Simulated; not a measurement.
# From r2SCAN to G0W0: BiPO4 (P2_1/m)

How far does one-shot GW move the r2SCAN gap of BiPO4 (P2_1/m)?

Calculated with an electronic-structure code; r2SCAN, then G0W0 on it, plane waves, PAW.

### 1. The starting structure

The structure is monoclinic, space group P2_1/m (No. 11). The conventional cell has a = 4.709 Å, b = 7.073 Å, c = 4.871 Å, α = 90.00°, β = 96.24°, γ = 90.00°. Bi has 6 O at 2.15 to 2.53 Å nearest. P has 4 O at 1.53 to 1.56 Å nearest. Nearest to O lie 1 P at 1.56 Å and 1 Bi at 2.15 Å. O has 1 P at 1.53 Å and 1 Bi at 2.32 Å nearest. Nearest to O lie 1 P at 1.54 Å and 2 Bi at 2.35 to 2.53 Å. Farther neighbours and most contacts between anions are not listed.

The start is a cell from the Crystallography Open Database. Spin-orbit coupling is left out unless a step names it.

The logs state that the PAW files were generated under PBE.

### 2. Relaxation

The structure is relaxed first.

This step: DFT, r2SCAN, plane waves, PAW; PAW set soft_1.

input.yaml reads:

```yaml
crystal:
  lattice:
    - [4.709, 0.0, 0.0]
    - [0.0, 7.073, 0.0]
    - [-0.5294454425, 0.0, 4.8421409029]
  atoms:
    - { symbol: Bi, position: [0.1675, 0.75, 0.14343] }
    - { symbol: Bi, position: [0.8325, 0.25, 0.85657] }
    - { symbol: P, position: [0.3042, 0.25, 0.3736] }
    - { symbol: P, position: [0.6958, 0.75, 0.6264] }
    - { symbol: O, position: [0.23, 0.25, 0.678] }
    - { symbol: O, position: [0.77, 0.75, 0.322] }
    - { symbol: O, position: [0.368, 0.75, 0.599] }
    - { symbol: O, position: [0.632, 0.25, 0.401] }
    - { symbol: O, position: [0.174, 0.421, 0.208] }
    - { symbol: O, position: [0.826, 0.921, 0.792] }
    - { symbol: O, position: [0.826, 0.579, 0.792] }
    - { symbol: O, position: [0.174, 0.079, 0.208] }
kpoints:
  mp_grid: { grid: [4, 4, 4] }
hamiltonian:
  xc: r2scan
  pseudopotentials: { kind: paw, paw: { folder: soft_1 } }
scf:
  occupations: { method: fermi_dirac, width: 0.02 }
relax:
  f_tol: 0.02
  max_steps: 60
```

Launch:

```console
> dft run input.yaml --threads 3 --pin off --max-ram 92160MiB --backend cuda --events-out ev --progress --plain --runs-dir out --devices 1 --max-vram 13GiB
```

Numbers of over 12 decimals in the logs are rounded to 6 here.

The log of the run:

```text
GPUs: using 1 of 1 available (devices: 1).
Engine: dft, x86_64-unknown-linux-gnu
Pseudopotentials: kind: paw
Pseudopotential: Bi, paw, valence charge 15, recommended cutoff 500 eV (meta_gga), soft_1/Bi.paw
Pseudopotential: P, paw, valence charge 5, recommended cutoff 500 eV (meta_gga), soft_1/P.paw
Pseudopotential: O, paw, valence charge 6, recommended cutoff 500 eV (meta_gga), soft_1/O.paw
Functional definition: r2SCAN
  parameter k0 = 0.174
  parameter k1 = 0.065
  parameter a1 = 4.9479
  exchange = r2scan_x(k0 = k0, k1 = k1, a1 = a1)
  correlation = r2scan_c
device memory: the entry about to start is reckoned to put 3.3 GiB on a device that reports 37.8 GiB free (of which the cap on the GPU budget leaves the run 13.0 GiB)
GPU FFT provider: cuFFT
GPU libraries: cuBLAS 13.8.2, cuFFT 12.4.0, cuSOLVER 12.3.4
Crystal: 12 atoms, lattice volume = 161.276 Å³
Basis set: ecut = 500 eV, 4095 PW (Γ), exchange–correlation on 144×216×144 points (64 copies of the dense FFT grid, shifted against one another)
Bands: 56, of which v1, the nominal top of the filled ones, is band 44 counted from 1 (43 counted from 0)
Symmetry: 4 space group operations
Space group: P21/m (ITA 11), of the structure as read, at distance tolerance 5.4e-5 Å
k-points: 30 of 64
Non-local potential: Bi, projectors of the file, l = 0: 2, l = 1: 2, l = 2: 2, l = 3: 1
Non-local potential: P, projectors of the file, l = 0: 2, l = 1: 2, l = 2: 1
Non-local potential: O, projectors of the file, l = 0: 2, l = 1: 2, l = 2: 1
PAW form: soft (Blöchl's): semilocal exchange-correlation on the pseudo side does not see the compensation charge
PAW frozen core: Bi, regenerated for the run's functional (the file was generated under x = pbe(κ = 0.804, μ = 0.219515), c = pbe(β = 0.066725))
PAW frozen core: P, regenerated for the run's functional (the file was generated under x = pbe(κ = 0.804, μ = 0.219515), c = pbe(β = 0.066725))
PAW frozen core: O, regenerated for the run's functional (the file was generated under x = pbe(κ = 0.804, μ = 0.219515), c = pbe(β = 0.066725))
PAW one-centre angular grid: Bi, 590 points (default); XC on 160 Gauss nodes
PAW one-centre angular grid: P, 302 points (default); XC on 160 Gauss nodes
PAW one-centre angular grid: O, 302 points (default); XC on 160 Gauss nodes
Initial density: superposition of atomic densities (chi_scale 0.1, normalization cell, long waves kept (reshape's long-wave potential 0.06 eV rms))
Initial wavefunctions: pseudopotential atomic-orbital guess
GPU buffer pool allocated for 69984 grid points (all kernels)
GPU transforms: local potential and band sums: pruned to the plane-wave sphere, on 36×54×36
Functional: x = r2scan, c = r2scan; τ floored in thin density (d = 2e-4 eV/Å³)
SCF iter   1: F=—  HF=-30899.401476 eV  |F-HF|=—  |Δ(HF+E_count)|=         —  Δρ=9.27e-2  dr2=1.24e1  dr2_τ=1.77e0  ethr=3.10e-3  ⟨swp⟩=7.3  Hψ=7665  notcnv=0  defer=5
preconditioner: auto → Resta (q_TF=auto, 2.466 Å⁻¹)  ε∞=2.9  [insulator: Δε(μ)=4.932 eV  Ē_g=19.755 eV  σ=0.020 eV  W_gap=1.00  n_scr=36 (ndim 8)  ℏωp=27.4 eV  f_vac=0.025  D(μ)=0.00/eV (n_scr^D=0)  ε∞_Penn≈2.9]
SCF iter   2: F=—  HF=-30897.496376 eV  |F-HF|=—  |Δ(HF+E_count)|=    1.91e0  Δρ=3.90e-2  dr2=1.19e0  dr2_τ=2.97e-1  ethr=3.10e-3  ⟨swp⟩=3.2  Hψ=3751  notcnv=0  defer=179
SCF iter   3: F=—  HF=-30897.840297 eV  |F-HF|=—  |Δ(HF+E_count)|=   3.44e-1  Δρ=1.74e-2  dr2=2.90e-1  dr2_τ=2.34e-2  ethr=1.35e-3  ⟨swp⟩=3.9  Hψ=3104  notcnv=0  defer=29
automatic band count: iteration 3 solves 51 bands in place of 56: the levels show a gap, and the empty bands left out lie too high to hold charge; the band table lists the bands solved (type scf.n_extra_bands for more)
SCF iter   4: F=—  HF=-30897.925763 eV  |F-HF|=—  |Δ(HF+E_count)|=   8.55e-2  Δρ=2.78e-3  dr2=7.00e-3  dr2_τ=1.17e-3  ethr=3.29e-4  ⟨swp⟩=3.8  Hψ=3338  notcnv=0  defer=29
SCF iter   5: F=—  HF=-30897.929219 eV  |F-HF|=—  |Δ(HF+E_count)|=   3.46e-3  Δρ=6.53e-4  dr2=4.80e-4  dr2_τ=5.46e-5  ethr=7.96e-6  ⟨swp⟩=2.7  Hψ=2760  notcnv=0  defer=31
SCF iter   6: F=—  HF=-30897.929593 eV  |F-HF|=—  |Δ(HF+E_count)|=   3.74e-4  Δρ=3.95e-4  dr2=1.89e-4  dr2_τ=2.22e-5  ethr=5.46e-7  ⟨swp⟩=2.8  Hψ=2596  notcnv=0  defer=31
SCF iter   7: F=—  HF=-30897.929570 eV  |F-HF|=—  |Δ(HF+E_count)|=   2.28e-5  Δρ=9.34e-5  dr2=1.12e-5  dr2_τ=1.56e-6  ethr=2.15e-7  ⟨swp⟩=2.8  Hψ=2501  notcnv=0  defer=31
SCF iter   8: F=-30897.929573 eV  HF=-30897.929573 eV  |F-HF|=4.34e-7  |Δ(HF+E_count)|=   2.44e-6  Δρ=1.84e-5  dr2=4.94e-7  dr2_τ=3.32e-8  ethr=1.14e-8  ⟨swp⟩=5.7  Hψ=5515  notcnv=0
SCF 1 converged in 8 iterations: F = -30897.929573 eV  dr2 = 4.94e-7
  greatest PAW one-centre occupation: 0.991 electrons in one spin orbital (limit 2), on the Bi atom at site 1 (counted from 0), in its partial waves of l = 2
relax step   1: F+E_penalty+E_count = -30897.92957317 eV  Δ(F+E_penalty+E_count) = +0.000e0 eV  max|allowed force component| = 5.075e-1 eV/Å  Δτ_max = 0.0000 Å  (8 SCF iters, dr2 threshold 1.00e-5 eV, accepted)
[...]
relax step   2: F+E_penalty+E_count = -30897.94711204 eV  Δ(F+E_penalty+E_count) = -1.754e-2 eV  max|allowed force component| = 2.823e-1 eV/Å  Δτ_max = 0.0274 Å  (5 SCF iters, dr2 threshold 1.61e-5 eV, accepted)
[...]
relax step   3: F+E_penalty+E_count = -30897.95361022 eV  Δ(F+E_penalty+E_count) = -6.498e-3 eV  max|allowed force component| = 2.088e-1 eV/Å  Δτ_max = 0.0267 Å  (5 SCF iters, dr2 threshold 4.98e-6 eV, accepted)
[...]
relax step   4: F+E_penalty+E_count = -30897.95460725 eV  Δ(F+E_penalty+E_count) = -9.970e-4 eV  max|allowed force component| = 6.130e-2 eV/Å  Δτ_max = 0.0122 Å  (5 SCF iters, dr2 threshold 1.35e-5 eV, accepted)
[...]
relax step   5: F+E_penalty+E_count = -30897.95522810 eV  Δ(F+E_penalty+E_count) = -6.208e-4 eV  max|allowed force component| = 3.995e-2 eV/Å  Δτ_max = 0.0087 Å  (6 SCF iters, accepted)
[...]
relax step   6: F+E_penalty+E_count = -30897.95529374 eV  Δ(F+E_penalty+E_count) = -6.563e-5 eV  max|allowed force component| = 4.239e-3 eV/Å  Δτ_max = 0.0024 Å  (5 SCF iters, accepted)
device memory: the entry about to start is reckoned to put 3.2 GiB (of the 3.3 GiB reckoned in all, the device holds 0.1 GiB already) on a device that reports 52.9 GiB free (of which the cap on the GPU budget leaves the run 12.9 GiB)
GPU FFT provider: cuFFT
GPU libraries: cuBLAS 13.8.2, cuFFT 12.4.0, cuSOLVER 12.3.4
GPU buffer pool allocated for 69984 grid points (all kernels)
GPU transforms: local potential and band sums: pruned to the plane-wave sphere, on 36×54×36
iter 1 solved again at ethr=9.67e-11 eV; its pass at ethr=3.10e-3 eV (dr2=8.51e-8 eV) is discarded
SCF iter   1: F=—  HF=-30897.955294 eV  |F-HF|=—  |Δ(HF+E_count)|=         —  Δρ=9.86e-6  dr2=8.48e-8  dr2_τ=7.02e-9  ethr=9.67e-11  ⟨swp⟩=1.1  Hψ=5819  notcnv=0  defer=179
preconditioner: auto → Resta (q_TF=auto, 2.466 Å⁻¹)  ε∞=3.0  [insulator: Δε(μ)=4.506 eV  Ē_g=19.167 eV  σ=0.020 eV  W_gap=1.00  n_scr=36 (ndim 8)  ℏωp=27.4 eV  f_vac=0.084  D(μ)=0.00/eV (n_scr^D=0)  ε∞_Penn≈3.0]
SCF iter   2: F=-30897.955294 eV  HF=-30897.955294 eV  |F-HF|=1.81e-8  |Δ(HF+E_count)|=   3.07e-8  Δρ=5.37e-6  dr2=2.48e-8  dr2_τ=2.21e-9  ethr=9.64e-11  ⟨swp⟩=5.0  Hψ=5447  notcnv=0
SCF 7 converged in 2 iterations: F = -30897.955294 eV  dr2 = 2.48e-8
SCF converged after 2 iterations
Free energy (F): -30897.955294 eV
Harris-Foulkes:  -30897.955294 eV  (|F-HF|=1.81e-8)
Internal energy: -30897.955294 eV  (E = F + TS)
E sigma→0 (E₀):  -30897.955294 eV
Fermi energy:    8.494929 eV
--- Per-component energies (eV) ---
  E_band       = -407.850125
  E_kinetic    = 2030.448269
  E_local      = -5925.240595  (includes V_loc(G=0)·N_el)
  E_nonlocal   = 1291.425556
  E_hartree    = 2169.149861
  E_xc         = -999.386075
  E_vxc        = -1252.596746  (∫ρ·V_xc dr)
  E_paw        = -23819.608070  (= ΣΔE_a)
  E_vpaw       = -969.701629  (= ΣTr[D̂ρ^β])
  E_aug_tail   = 0.002510  (compensation charges beyond the density's cutoff)
  E_vtau       = 79.511489  (kinetic-family band-sum trace: ∫τ·v_τ [+ j·A + Jᵃ·Aᵃ] dr)
  E_ewald      = -5646.060259
  E_core_change = 1.313510  (= ΣΔE_core)
  E_smearing   = -0.000000  (= −TS)
  E_closure    = -0.000000  (closes the sum)
  Σ components = -30897.955294   (vs F -30897.955294, Δ=0.00e0)
--- Forces (eV/Å), atoms counted from 1 ---
  atom   1  Bi    -0.00184529     0.00000000    -0.00144172
  atom   2  Bi     0.00184529     0.00000000     0.00144172
  atom   3  P     -0.00417845     0.00000000    -0.00081967
  atom   4  P      0.00417845     0.00000000     0.00081967
  atom   5  O      0.00066754     0.00000000     0.00424204
  atom   6  O     -0.00066754     0.00000000    -0.00424204
  atom   7  O      0.00178898     0.00000000     0.00131253
  atom   8  O     -0.00178898     0.00000000    -0.00131253
  atom   9  O      0.00068151    -0.00063574    -0.00094156
  atom  10  O     -0.00068151    -0.00063574     0.00094156
  atom  11  O     -0.00068151     0.00063574     0.00094156
  atom  12  O      0.00068151     0.00063574    -0.00094156
  max |Σ_I F_I| component: 1.08e-19 eV/Å
--- Relaxed structure (6 steps of the walk, 6 accepted, 0 SCFs on fresh bases) ---
  F+E_penalty+E_count = -30897.95529374 eV   max|allowed force component| = 4.239e-3 eV/Å
  atoms:
    - { symbol: Bi, position: [0.164917, 0.75, 0.137508] }
    - { symbol: Bi, position: [0.835083, 0.25, 0.862492] }
    - { symbol: P, position: [0.307981, 0.25, 0.374208] }
    - { symbol: P, position: [0.692019, 0.75, 0.625792] }
    - { symbol: O, position: [0.236930, 0.25, 0.677011] }
    - { symbol: O, position: [0.763070, 0.75, 0.322989] }
    - { symbol: O, position: [0.365178, 0.75, 0.606151] }
    - { symbol: O, position: [0.634822, 0.25, 0.393849] }
    - { symbol: O, position: [0.175307, 0.420344, 0.209605] }
    - { symbol: O, position: [0.824693, 0.920344, 0.790395] }
    - { symbol: O, position: [0.824693, 0.579656, 0.790395] }
    - { symbol: O, position: [0.175307, 0.079656, 0.209605] }
```

The job ended after 21 s (1 × NVIDIA H100 80GB HBM3 (shared by 6 runs) with 3 threads of AMD EPYC 7R13 (Zen 3), shared host; peak memory 0.99 GiB; 31 s of CPU time).

Step by step:

| step | energy less that of the first step (eV) | largest force component (eV/Å) |
| --- | --- | --- |
| 1 | 0.0000 | 0.5075 |
| 2 | -0.0175 | 0.2823 |
| 3 | -0.0240 | 0.2088 |
| 4 | -0.0250 | 0.0613 |
| 5 | -0.0257 | 0.0399 |
| 6 | -0.0257 | 0.0042 |

The run keeps the 4 symmetry operations that it works with, so distortions that break them were not tested.

The atoms that moved most (Å):

```
atom      dx     dy      dz  length
  O7  -0.017  0.000   0.035   0.039
  O8   0.017  0.000  -0.035   0.039
  O5   0.033  0.000  -0.005   0.034
  O6  -0.033  0.000   0.005   0.034
 Bi2   0.009  0.000   0.029   0.030
 Bi1  -0.009  0.000  -0.029   0.030
  P4  -0.017  0.000  -0.003   0.018
  P3   0.017  0.000   0.003   0.018
```

(Part 1 of 3 ends here.)

[Paths, hosts, dates, memory and timing lines, banners, echoed tables and standing remarks are left out of the program output.]

[Logs are printed without paths, hosts, clocks, repeated set-up lines and the standing remarks that a program may print on its own settings, such as how far it seeks lower states.]

[Runs of the session that timed out or met a known fault of the program may be left out.]

[Cells called generated may have been cut or substituted from an entry of the Crystallography Open Database or the Materials Project.]

[Hosts, paths, dates, database ids (printed as entryN), source tags and the programs' standing remarks are cut or masked in the printed files.]

[Where an RPA ε∞ is given, it is that of the G0W0 mesh and is not shown converged in it. Names of k-points follow the symmetry that the program found, which can be lower than the space group named. Band edges on a path are those of the sampled points; other points can move an edge, and change direct to indirect where valleys lie close.]

[Hybrid gaps are those of their k-mesh and are not shown converged in it.]
